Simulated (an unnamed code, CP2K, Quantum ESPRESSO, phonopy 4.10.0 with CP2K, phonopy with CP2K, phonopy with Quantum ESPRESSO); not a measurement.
# TiAl3 (Pm-3m): converging finite-displacement phonons, part 2 of 3

Which setting is enough for the force constants of TiAl3 (Pm-3m)?

Quantum ESPRESSO 7.5; DFT LDA, plane waves, GBRV ultrasoft pseudopotentials (first level; the others are named where they enter).

So far, highest optical zone-centre mode (no LO-TO term) (cm⁻¹): step 5 (force constants by phonopy, Quantum ESPRESSO LDA (own cell)) 359; step 7 (from forces to phonons, shift 0.02 Å, LDA, phonopy 4.10.0 with CP2K) 395.

## 8. Side by side: Quantum ESPRESSO LDA GBRV ultrasoft 40 (own cell) and CP2K LDA SZV-MOLOPT-SR-GTH 800, shift 0.02 A

Both runs label their modes, so like is set beside like.

Worked out from the results:

- root-mean-square difference: 26.24 cm⁻¹
- largest difference: 36.2 cm⁻¹

Optical modes, paired by symmetry label. Frequencies side by side, by row:

```tsv
q (reciprocal lattice)	mode	Quantum ESPRESSO LDA GBRV ultrasoft 40 (own cell) (cm⁻¹)	CP2K LDA SZV-MOLOPT-SR-GTH 800, shift 0.02 A (cm⁻¹)
0 0 0	4	266.6	248
0 0 0	5	266.6	248
0 0 0	6	266.6	248
0 0 0	7	282.5	262.3
0 0 0	8	282.5	262.3
0 0 0	9	282.5	262.3
0 0 0	10	359.1	395.3
0 0 0	11	359.1	395.3
0 0 0	12	359.1	395.3
```

The largest difference on the solved modes is 36.2 cm⁻¹, 10 % of the first level's highest frequency, on a mode that goes from 359 to 395 cm⁻¹.

## 9. Displaced cells, shift 0.001 Å

forces.py

```python
import os
import numpy as np
from ase.io import read, write
from ase.units import Rydberg
from ase.calculators.cp2k import CP2K
from glob import glob

INP = '''&FORCE_EVAL
 &DFT
  &XC
   &XC_FUNCTIONAL PADE
   &END
  &END
  &MGRID
   REL_CUTOFF 60
  &END
  &QS
   EPS_DEFAULT 1E-12
  &END
  &KPOINTS
   SCHEME MONKHORST-PACK 12 12 12
   GAMMA_CENTERED T
  &END
  &SCF
   EPS_SCF 2E-8
   SCF_GUESS ATOMIC
   ADDED_MOS 8
   &DIAGONALIZATION
   &END
   &MIXING
    METHOD BROYDEN_MIXING
    ALPHA 0.2
    NBUFFER 10
   &END
   &SMEAR
    METHOD FERMI_DIRAC
    ELECTRONIC_TEMPERATURE 1160
   &END
  &END
 &END
&END'''

def calculator(label):
    return CP2K(command='mpirun -n 2 cp2k.psmp -s', label=label, xc=None, basis_set='SZV-MOLOPT-SR-GTH', basis_set_file='BASIS_MOLOPT',
                potential_file='GTH_POTENTIALS', pseudo_potential='GTH-PADE', cutoff=800 * Rydberg, max_scf=200,
                stress_tensor=False, print_level='MEDIUM', inp=INP)

forces = []
for name in sorted(glob('POSCAR-*')):
    atoms = read(name, format='vasp')
    atoms.calc = calculator(name.replace('POSCAR', 'disp'))
    forces.append(atoms.get_forces())
    print(name, 'energy', round(atoms.get_potential_energy(), 6), 'eV  largest force', round(float(abs(forces[-1]).max()), 5), 'eV/A', flush=True)
    atoms.calc.close()
np.save('forces.npy', np.array(forces))
```

POSCAR

```
Ti Al
 1.0000000000000000
     3.9105439000000000    0.0000000000000000    0.0000000000000000
     0.0000000000000000    3.9105439000000000    0.0000000000000000
     0.0000000000000000    0.0000000000000000    3.9105439000000000
 Ti  Al 
   1   3
Direct
  0.0000000000000000  0.0000000000000000  0.0000000000000000
  0.5000000000000000  0.5000000000000000  0.0000000000000000
  0.5000000000000000  0.0000000000000000  0.5000000000000000
  0.0000000000000000  0.5000000000000000  0.5000000000000000
```

displace.py

```python
import phonopy
from phonopy.interface.calculator import read_crystal_structure, write_supercells_with_displacements

cell, info = read_crystal_structure('POSCAR', interface_mode='vasp')
ph = phonopy.Phonopy(cell, supercell_matrix=[1, 1, 1], primitive_matrix='P')
ph.generate_displacements(distance=0.001)
write_supercells_with_displacements('vasp', ph.supercell, ph.supercells_with_displacements)
ph.save('phonopy_disp.yaml')
print(len(ph.supercells_with_displacements), 'displaced supercells of', len(ph.supercell), 'atoms')
```

Started as:

```
> python displace.py
> python forces.py
```

What it wrote:

```text
POSCAR-001 energy -1752.309344 eV  largest force 0.00943 eV/A
POSCAR-002 energy -1752.309345 eV  largest force 0.00553 eV/A
```

Hardware: 2 MPI ranks of Arm Neoverse V2, shared host.

The largest force components lie between 0.0055 and 0.0094 eV/Å.

## 10. From forces to phonons, shift 0.001 Å

phonons.py

```python
import numpy as np
import phonopy

ph = phonopy.load('phonopy_disp.yaml', produce_fc=False, is_nac=False)
f = np.load('forces.npy')
ph.forces = f - f.mean(axis=1, keepdims=True)
ph.produce_force_constants()
ph.symmetrize_force_constants()
ph.run_qpoints([[0, 0, 0]])
print('THz', np.round(ph.qpoints.frequencies[0], 3))
ph.set_irreps([0, 0, 0], degeneracy_tolerance=0.05)
ph.show_irreps()
```

Started as:

```
> python phonons.py
```

What it wrote:

```text
THz [-0.     0.     0.     7.436  7.436  7.436  7.862  7.862  7.862 11.85
 11.85  11.85 ]

-------------------------------
  Irreducible representations
-------------------------------
q-point: [0. 0. 0.]
Point group: m-3m
Point group at q-point: m-3m

Original rotation matrices:

     1         2         3         4         5         6
 --------  --------  --------  --------  --------  --------
  1  0  0  -1  0  0   0 -1  0   0  1  0  -1  0  0   1  0  0
  0  1  0   0 -1  0   1  0  0  -1  0  0   0 -1  0   0  1  0
  0  0  1   0  0 -1   0  0  1   0  0 -1   0  0  1   0  0 -1

     7         8         9        10        11        12
 --------  --------  --------  --------  --------  --------
[...]
13        14        15        16        17        18
 --------  --------  --------  --------  --------  --------
[...]
37        38        39        40        41        42
[...]
43        44        45        46        47        48
[...]
Transformation matrix:

 1.000  0.000  0.000
 0.000  1.000  0.000
 0.000  0.000  1.000

[...]
C4^2       sgh       C2        sgd       C3        S6
[...]
C2        sgd       C3        S6        C4        S4
[...]
C3        S6        C2        sgd       C3        S6
[...]
C4        S4        C3        S6        C4        S4
[...]
C3        S6        C2        sgd       C3        S6
 --------  --------  --------  --------  --------  --------
[...]
C2        sgd       C3        S6        C4        S4
 --------  --------  --------  --------  --------  --------
[...]
0  0 -1   0  0  1   0  0 -1   0  0  1   0  0 -1   0  0  1
  0 -1  0   0  1  0  -1  0  0   1  0  0   0  1  0   0 -1  0

Character table:

  1 (  -0.000): T1u
    ( 3,   0.0) ( 3, 180.0) ( 1,   0.0) ( 1, 180.0) ( 1, 180.0) ( 1,   0.0)
    ( 1,   0.0) ( 1, 180.0) ( 1, 180.0) ( 1,   0.0) ( 1, 180.0) ( 1,   0.0)
    ( 1, 180.0) ( 1,   0.0) ( 1, 180.0) ( 1,   0.0) ( 0,   0.0) ( 0,   0.0)
[...]
4 (   7.436): T1u
[...]
7 (   7.862): T2u
[...]
10 (  11.850): T1u
[...]
( 0,   0.0) ( 0,   0.0) ( 1, 180.0) ( 1,   0.0) ( 0,   0.0) ( 0,   0.0)
    ( 1, 180.0) ( 1,   0.0) ( 0,   0.0) ( 0,   0.0) ( 1,   0.0) ( 1, 180.0)
```

The highest optical mode goes from 359 cm⁻¹ in the first run to 395 cm⁻¹ in the same cell.

## 11. The two compared: Quantum ESPRESSO LDA GBRV ultrasoft 40 (own cell) and CP2K LDA SZV-MOLOPT-SR-GTH 800, shift 0.001 A

Worked out from the results:

```
root-mean-square difference : 26.22 cm⁻¹
largest difference          : 36.15 cm⁻¹
```

Optical modes, paired by symmetry label. Frequencies side by side, by row:

```tsv
q (reciprocal lattice)	mode	Quantum ESPRESSO LDA GBRV ultrasoft 40 (own cell) (cm⁻¹)	CP2K LDA SZV-MOLOPT-SR-GTH 800, shift 0.001 A (cm⁻¹)
0 0 0	4	266.6	248
0 0 0	5	266.6	248
0 0 0	6	266.6	248
0 0 0	7	282.5	262.3
0 0 0	8	282.5	262.3
0 0 0	9	282.5	262.3
0 0 0	10	359.1	395.3
0 0 0	11	359.1	395.3
0 0 0	12	359.1	395.3
```

The largest difference on the solved modes is 36.1 cm⁻¹, 10 % of the first level's highest frequency, on a mode that goes from 359 to 395 cm⁻¹.

## 12. Forces on displaced atoms, shift 0.005 Å

forces.py is that of step 9.

POSCAR is that of step 9.

displace.py, as its differences from that of step 9:

```diff
@@ -5,3 +5,3 @@
 ph = phonopy.Phonopy(cell, supercell_matrix=[1, 1, 1], primitive_matrix='P')
-ph.generate_displacements(distance=0.001)
+ph.generate_displacements(distance=0.005)
 write_supercells_with_displacements('vasp', ph.supercell, ph.supercells_with_displacements)
```

Started as:

```
> python displace.py
> python forces.py
```

What it wrote:

```text
POSCAR-001 energy -1752.309231 eV  largest force 0.04716 eV/A
POSCAR-002 energy -1752.309254 eV  largest force 0.02765 eV/A
```

Hardware: 2 MPI ranks.

The largest force components lie between 0.028 and 0.047 eV/Å.

## 13. From forces to phonons, shift 0.005 Å

phonons.py is that of step 10.

Started as:

```
> python phonons.py
```

What it wrote:

```text
THz [-0.     0.     0.     7.436  7.436  7.436  7.862  7.862  7.862 11.85
 11.85  11.85 ]

-------------------------------
  Irreducible representations
-------------------------------
q-point: [0. 0. 0.]
Point group: m-3m
Point group at q-point: m-3m

Original rotation matrices:

     1         2         3         4         5         6
 --------  --------  --------  --------  --------  --------
  1  0  0  -1  0  0   0 -1  0   0  1  0  -1  0  0   1  0  0
  0  1  0   0 -1  0   1  0  0  -1  0  0   0 -1  0   0  1  0
  0  0  1   0  0 -1   0  0  1   0  0 -1   0  0  1   0  0 -1

     7         8         9        10        11        12
 --------  --------  --------  --------  --------  --------
[...]
13        14        15        16        17        18
 --------  --------  --------  --------  --------  --------
[...]
37        38        39        40        41        42
[...]
43        44        45        46        47        48
[...]
Transformation matrix:

 1.000  0.000  0.000
 0.000  1.000  0.000
 0.000  0.000  1.000

[...]
C4^2       sgh       C2        sgd       C3        S6
[...]
C2        sgd       C3        S6        C4        S4
[...]
C3        S6        C2        sgd       C3        S6
[...]
C4        S4        C3        S6        C4        S4
[...]
C3        S6        C2        sgd       C3        S6
 --------  --------  --------  --------  --------  --------
[...]
C2        sgd       C3        S6        C4        S4
 --------  --------  --------  --------  --------  --------
[...]
0  0 -1   0  0  1   0  0 -1   0  0  1   0  0 -1   0  0  1
  0 -1  0   0  1  0  -1  0  0   1  0  0   0  1  0   0 -1  0

Character table:

  1 (  -0.000): T1u
    ( 3,   0.0) ( 3, 180.0) ( 1,   0.0) ( 1, 180.0) ( 1, 180.0) ( 1,   0.0)
    ( 1,   0.0) ( 1, 180.0) ( 1, 180.0) ( 1,   0.0) ( 1, 180.0) ( 1,   0.0)
    ( 1, 180.0) ( 1,   0.0) ( 1, 180.0) ( 1,   0.0) ( 0,   0.0) ( 0,   0.0)
[...]
4 (   7.436): T1u
[...]
7 (   7.862): T2u
[...]
10 (  11.850): T1u
[...]
( 0,   0.0) ( 0,   0.0) ( 1, 180.0) ( 1,   0.0) ( 0,   0.0) ( 0,   0.0)
    ( 1, 180.0) ( 1,   0.0) ( 0,   0.0) ( 0,   0.0) ( 1,   0.0) ( 1, 180.0)
```

The highest optical mode goes from 359 cm⁻¹ in the first run to 395 cm⁻¹ in the same cell.

## 14. The two compared: Quantum ESPRESSO LDA GBRV ultrasoft 40 (own cell) and CP2K LDA SZV-MOLOPT-SR-GTH 800, shift 0.005 A

Worked out from the results:

| Item | Value |
| --- | --- |
| root-mean-square difference | 26.23 cm⁻¹ |
| largest difference | 36.16 cm⁻¹ |

Optical modes, paired by symmetry label. Frequencies side by side, by row:

```tsv
q (reciprocal lattice)	mode	Quantum ESPRESSO LDA GBRV ultrasoft 40 (own cell) (cm⁻¹)	CP2K LDA SZV-MOLOPT-SR-GTH 800, shift 0.005 A (cm⁻¹)
0 0 0	4	266.6	248
0 0 0	5	266.6	248
0 0 0	6	266.6	248
0 0 0	7	282.5	262.3
0 0 0	8	282.5	262.3
0 0 0	9	282.5	262.3
0 0 0	10	359.1	395.3
0 0 0	11	359.1	395.3
0 0 0	12	359.1	395.3
```

The largest difference on the solved modes is 36.2 cm⁻¹, 10 % of the first level's highest frequency, on a mode that goes from 359 to 395 cm⁻¹.

## 15. Displaced cells, shift 0.05 Å

forces.py is that of step 12.

POSCAR is that of step 12.

displace.py, as its differences from that of step 12:

```diff
@@ -5,3 +5,3 @@
 ph = phonopy.Phonopy(cell, supercell_matrix=[1, 1, 1], primitive_matrix='P')
-ph.generate_displacements(distance=0.005)
+ph.generate_displacements(distance=0.05)
 write_supercells_with_displacements('vasp', ph.supercell, ph.supercells_with_displacements)
```

Started as:

```
> python displace.py
> python forces.py
```

What it wrote:

```text
POSCAR-001 energy -1752.297563 eV  largest force 0.47147 eV/A
POSCAR-002 energy -1752.299784 eV  largest force 0.27682 eV/A
```

Hardware: 2 MPI ranks.

The largest force components lie between 0.28 and 0.47 eV/Å.

## 16. From forces to phonons, shift 0.05 Å

phonons.py is that of step 13.

Started as:

```
> python phonons.py
```

What it wrote:

```text
THz [-0.    -0.     0.     7.44   7.44   7.44   7.865  7.865  7.865 11.859
 11.859 11.859]

-------------------------------
  Irreducible representations
-------------------------------
q-point: [0. 0. 0.]
Point group: m-3m
Point group at q-point: m-3m

Original rotation matrices:

     1         2         3         4         5         6
 --------  --------  --------  --------  --------  --------
  1  0  0  -1  0  0   0 -1  0   0  1  0  -1  0  0   1  0  0
  0  1  0   0 -1  0   1  0  0  -1  0  0   0 -1  0   0  1  0
  0  0  1   0  0 -1   0  0  1   0  0 -1   0  0  1   0  0 -1

     7         8         9        10        11        12
 --------  --------  --------  --------  --------  --------
[...]
13        14        15        16        17        18
 --------  --------  --------  --------  --------  --------
[...]
37        38        39        40        41        42
[...]
43        44        45        46        47        48
[...]
Transformation matrix:

 1.000  0.000  0.000
 0.000  1.000  0.000
 0.000  0.000  1.000
[...]
C4^2       sgh       C2        sgd       C3        S6
[...]
C2        sgd       C3        S6        C4        S4
[...]
C3        S6        C2        sgd       C3        S6
[...]
C4        S4        C3        S6        C4        S4
[...]
C3        S6        C2        sgd       C3        S6
 --------  --------  --------  --------  --------  --------
[...]
C2        sgd       C3        S6        C4        S4
 --------  --------  --------  --------  --------  --------
[...]
0  0 -1   0  0  1   0  0 -1   0  0  1   0  0 -1   0  0  1
  0 -1  0   0  1  0  -1  0  0   1  0  0   0  1  0   0 -1  0

Character table:

  1 (  -0.000): T1u
    ( 3,   0.0) ( 3, 180.0) ( 1,   0.0) ( 1, 180.0) ( 1, 180.0) ( 1,   0.0)
    ( 1,   0.0) ( 1, 180.0) ( 1, 180.0) ( 1,   0.0) ( 1, 180.0) ( 1,   0.0)
    ( 1, 180.0) ( 1,   0.0) ( 1, 180.0) ( 1,   0.0) ( 0,   0.0) ( 0,   0.0)
[...]
4 (   7.440): T1u
[...]
7 (   7.865): T2u
[...]
10 (  11.859): T1u
[...]
( 0,   0.0) ( 0,   0.0) ( 1, 180.0) ( 1,   0.0) ( 0,   0.0) ( 0,   0.0)
    ( 1, 180.0) ( 1,   0.0) ( 0,   0.0) ( 0,   0.0) ( 1,   0.0) ( 1, 180.0)
```

The highest optical mode goes from 359 cm⁻¹ in the first run to 396 cm⁻¹ in the same cell.

## 17. Side by side: Quantum ESPRESSO LDA GBRV ultrasoft 40 (own cell) and CP2K LDA SZV-MOLOPT-SR-GTH 800, shift 0.05 A

Worked out from the results:

```yaml
root_mean_square_difference: 26.29 cm⁻¹
largest_difference: 36.44 cm⁻¹
```

Optical modes, paired by symmetry label. Frequencies side by side, by row:

```tsv
q (reciprocal lattice)	mode	Quantum ESPRESSO LDA GBRV ultrasoft 40 (own cell) (cm⁻¹)	CP2K LDA SZV-MOLOPT-SR-GTH 800, shift 0.05 A (cm⁻¹)
0 0 0	4	266.6	248.2
0 0 0	5	266.6	248.2
0 0 0	6	266.6	248.2
0 0 0	7	282.5	262.4
0 0 0	8	282.5	262.4
0 0 0	9	282.5	262.4
0 0 0	10	359.1	395.6
0 0 0	11	359.1	395.6
0 0 0	12	359.1	395.6
```

The largest difference on the solved modes is 36.4 cm⁻¹, 10 % of the first level's highest frequency, on a mode that goes from 359 to 396 cm⁻¹.

## 18. Displaced cells, shift 0.1 Å

forces.py is that of step 15.

POSCAR is that of step 15.

displace.py, as its differences from that of step 15:

```diff
@@ -5,3 +5,3 @@
 ph = phonopy.Phonopy(cell, supercell_matrix=[1, 1, 1], primitive_matrix='P')
-ph.generate_displacements(distance=0.05)
+ph.generate_displacements(distance=0.1)
 write_supercells_with_displacements('vasp', ph.supercell, ph.supercells_with_displacements)
```

Started as:

```
> python displace.py
> python forces.py
```

What it wrote:

```text
POSCAR-001 energy -1752.262189 eV  largest force 0.94363 eV/A
POSCAR-002 energy -1752.270993 eV  largest force 0.55545 eV/A
```

The largest force components lie between 0.56 and 0.94 eV/Å.

## 19. From forces to phonons, shift 0.1 Å

phonons.py is that of step 16.

Started as:

```
> python phonons.py
```

What it wrote:

```text
THz [-0.    -0.    -0.     7.457  7.457  7.457  7.874  7.874  7.874 11.886
 11.886 11.886]

-------------------------------
  Irreducible representations
-------------------------------
q-point: [0. 0. 0.]
Point group: m-3m
Point group at q-point: m-3m

Original rotation matrices:

     1         2         3         4         5         6
 --------  --------  --------  --------  --------  --------
  1  0  0  -1  0  0   0 -1  0   0  1  0  -1  0  0   1  0  0
  0  1  0   0 -1  0   1  0  0  -1  0  0   0 -1  0   0  1  0
  0  0  1   0  0 -1   0  0  1   0  0 -1   0  0  1   0  0 -1

     7         8         9        10        11        12
 --------  --------  --------  --------  --------  --------
[...]
13        14        15        16        17        18
 --------  --------  --------  --------  --------  --------
[...]
37        38        39        40        41        42
[...]
43        44        45        46        47        48
[...]
Transformation matrix:

 1.000  0.000  0.000
 0.000  1.000  0.000
 0.000  0.000  1.000
[...]
C4^2       sgh       C2        sgd       C3        S6
[...]
C2        sgd       C3        S6        C4        S4
[...]
C3        S6        C2        sgd       C3        S6
[...]
C4        S4        C3        S6        C4        S4
[...]
C3        S6        C2        sgd       C3        S6
 --------  --------  --------  --------  --------  --------
[...]
C2        sgd       C3        S6        C4        S4
 --------  --------  --------  --------  --------  --------
[...]
0  0 -1   0  0  1   0  0 -1   0  0  1   0  0 -1   0  0  1
  0 -1  0   0  1  0  -1  0  0   1  0  0   0  1  0   0 -1  0

Character table:

  1 (  -0.000): T1u
    ( 3,   0.0) ( 3, 180.0) ( 1,   0.0) ( 1, 180.0) ( 1, 180.0) ( 1,   0.0)
    ( 1,   0.0) ( 1, 180.0) ( 1, 180.0) ( 1,   0.0) ( 1, 180.0) ( 1,   0.0)
    ( 1, 180.0) ( 1,   0.0) ( 1, 180.0) ( 1,   0.0) ( 0,   0.0) ( 0,   0.0)
[...]
4 (   7.457): T1u
[...]
7 (   7.874): T2u
[...]
10 (  11.886): T1u
[...]
( 0,   0.0) ( 0,   0.0) ( 1, 180.0) ( 1,   0.0) ( 0,   0.0) ( 0,   0.0)
    ( 1, 180.0) ( 1,   0.0) ( 0,   0.0) ( 0,   0.0) ( 1,   0.0) ( 1, 180.0)
```

The highest optical mode goes from 359 cm⁻¹ in the first run to 396 cm⁻¹ in the same cell.

## 20. Side by side: Quantum ESPRESSO LDA GBRV ultrasoft 40 (own cell) and CP2K LDA SZV-MOLOPT-SR-GTH 800, shift 0.1 A

Numbers from this step:

| Item | Value |
| --- | --- |
| root-mean-square difference | 26.5 cm⁻¹ |
| largest difference | 37.34 cm⁻¹ |

Optical modes, paired by symmetry label. Frequencies side by side, by row:

```tsv
q (reciprocal lattice)	mode	Quantum ESPRESSO LDA GBRV ultrasoft 40 (own cell) (cm⁻¹)	CP2K LDA SZV-MOLOPT-SR-GTH 800, shift 0.1 A (cm⁻¹)
0 0 0	4	266.6	248.8
0 0 0	5	266.6	248.8
0 0 0	6	266.6	248.8
0 0 0	7	282.5	262.7
0 0 0	8	282.5	262.7
0 0 0	9	282.5	262.7
0 0 0	10	359.1	396.5
0 0 0	11	359.1	396.5
0 0 0	12	359.1	396.5
```

The largest difference on the solved modes is 37.3 cm⁻¹, 10 % of the first level's highest frequency, on a mode that goes from 359 to 396 cm⁻¹.

## 21. Displaced cells, shift 0.2 Å

forces.py is that of step 18.

POSCAR is that of step 18.

displace.py, as its differences from that of step 18:

```diff
@@ -5,3 +5,3 @@
 ph = phonopy.Phonopy(cell, supercell_matrix=[1, 1, 1], primitive_matrix='P')
-ph.generate_displacements(distance=0.1)
+ph.generate_displacements(distance=0.2)
 write_supercells_with_displacements('vasp', ph.supercell, ph.supercells_with_displacements)
```

Started as:

```
> python displace.py
> python forces.py
```

What it wrote:

```text
POSCAR-001 energy -1752.120305 eV  largest force 1.89747 eV/A
POSCAR-002 energy -1752.154322 eV  largest force 1.12817 eV/A
```

The largest force components lie between 1.1 and 1.9 eV/Å.

[end of part 2 of 3]

[Host names and launcher messages were left out of these logs when they were recorded.]

[Logs are printed without paths, hosts, clocks, repeated set-up lines and the standing remarks that a program may print on its own settings, such as how far it seeks lower states.]

[Hosts, paths, dates, database ids (printed as entryN), source tags and the programs' standing remarks are cut or masked in the printed files.]
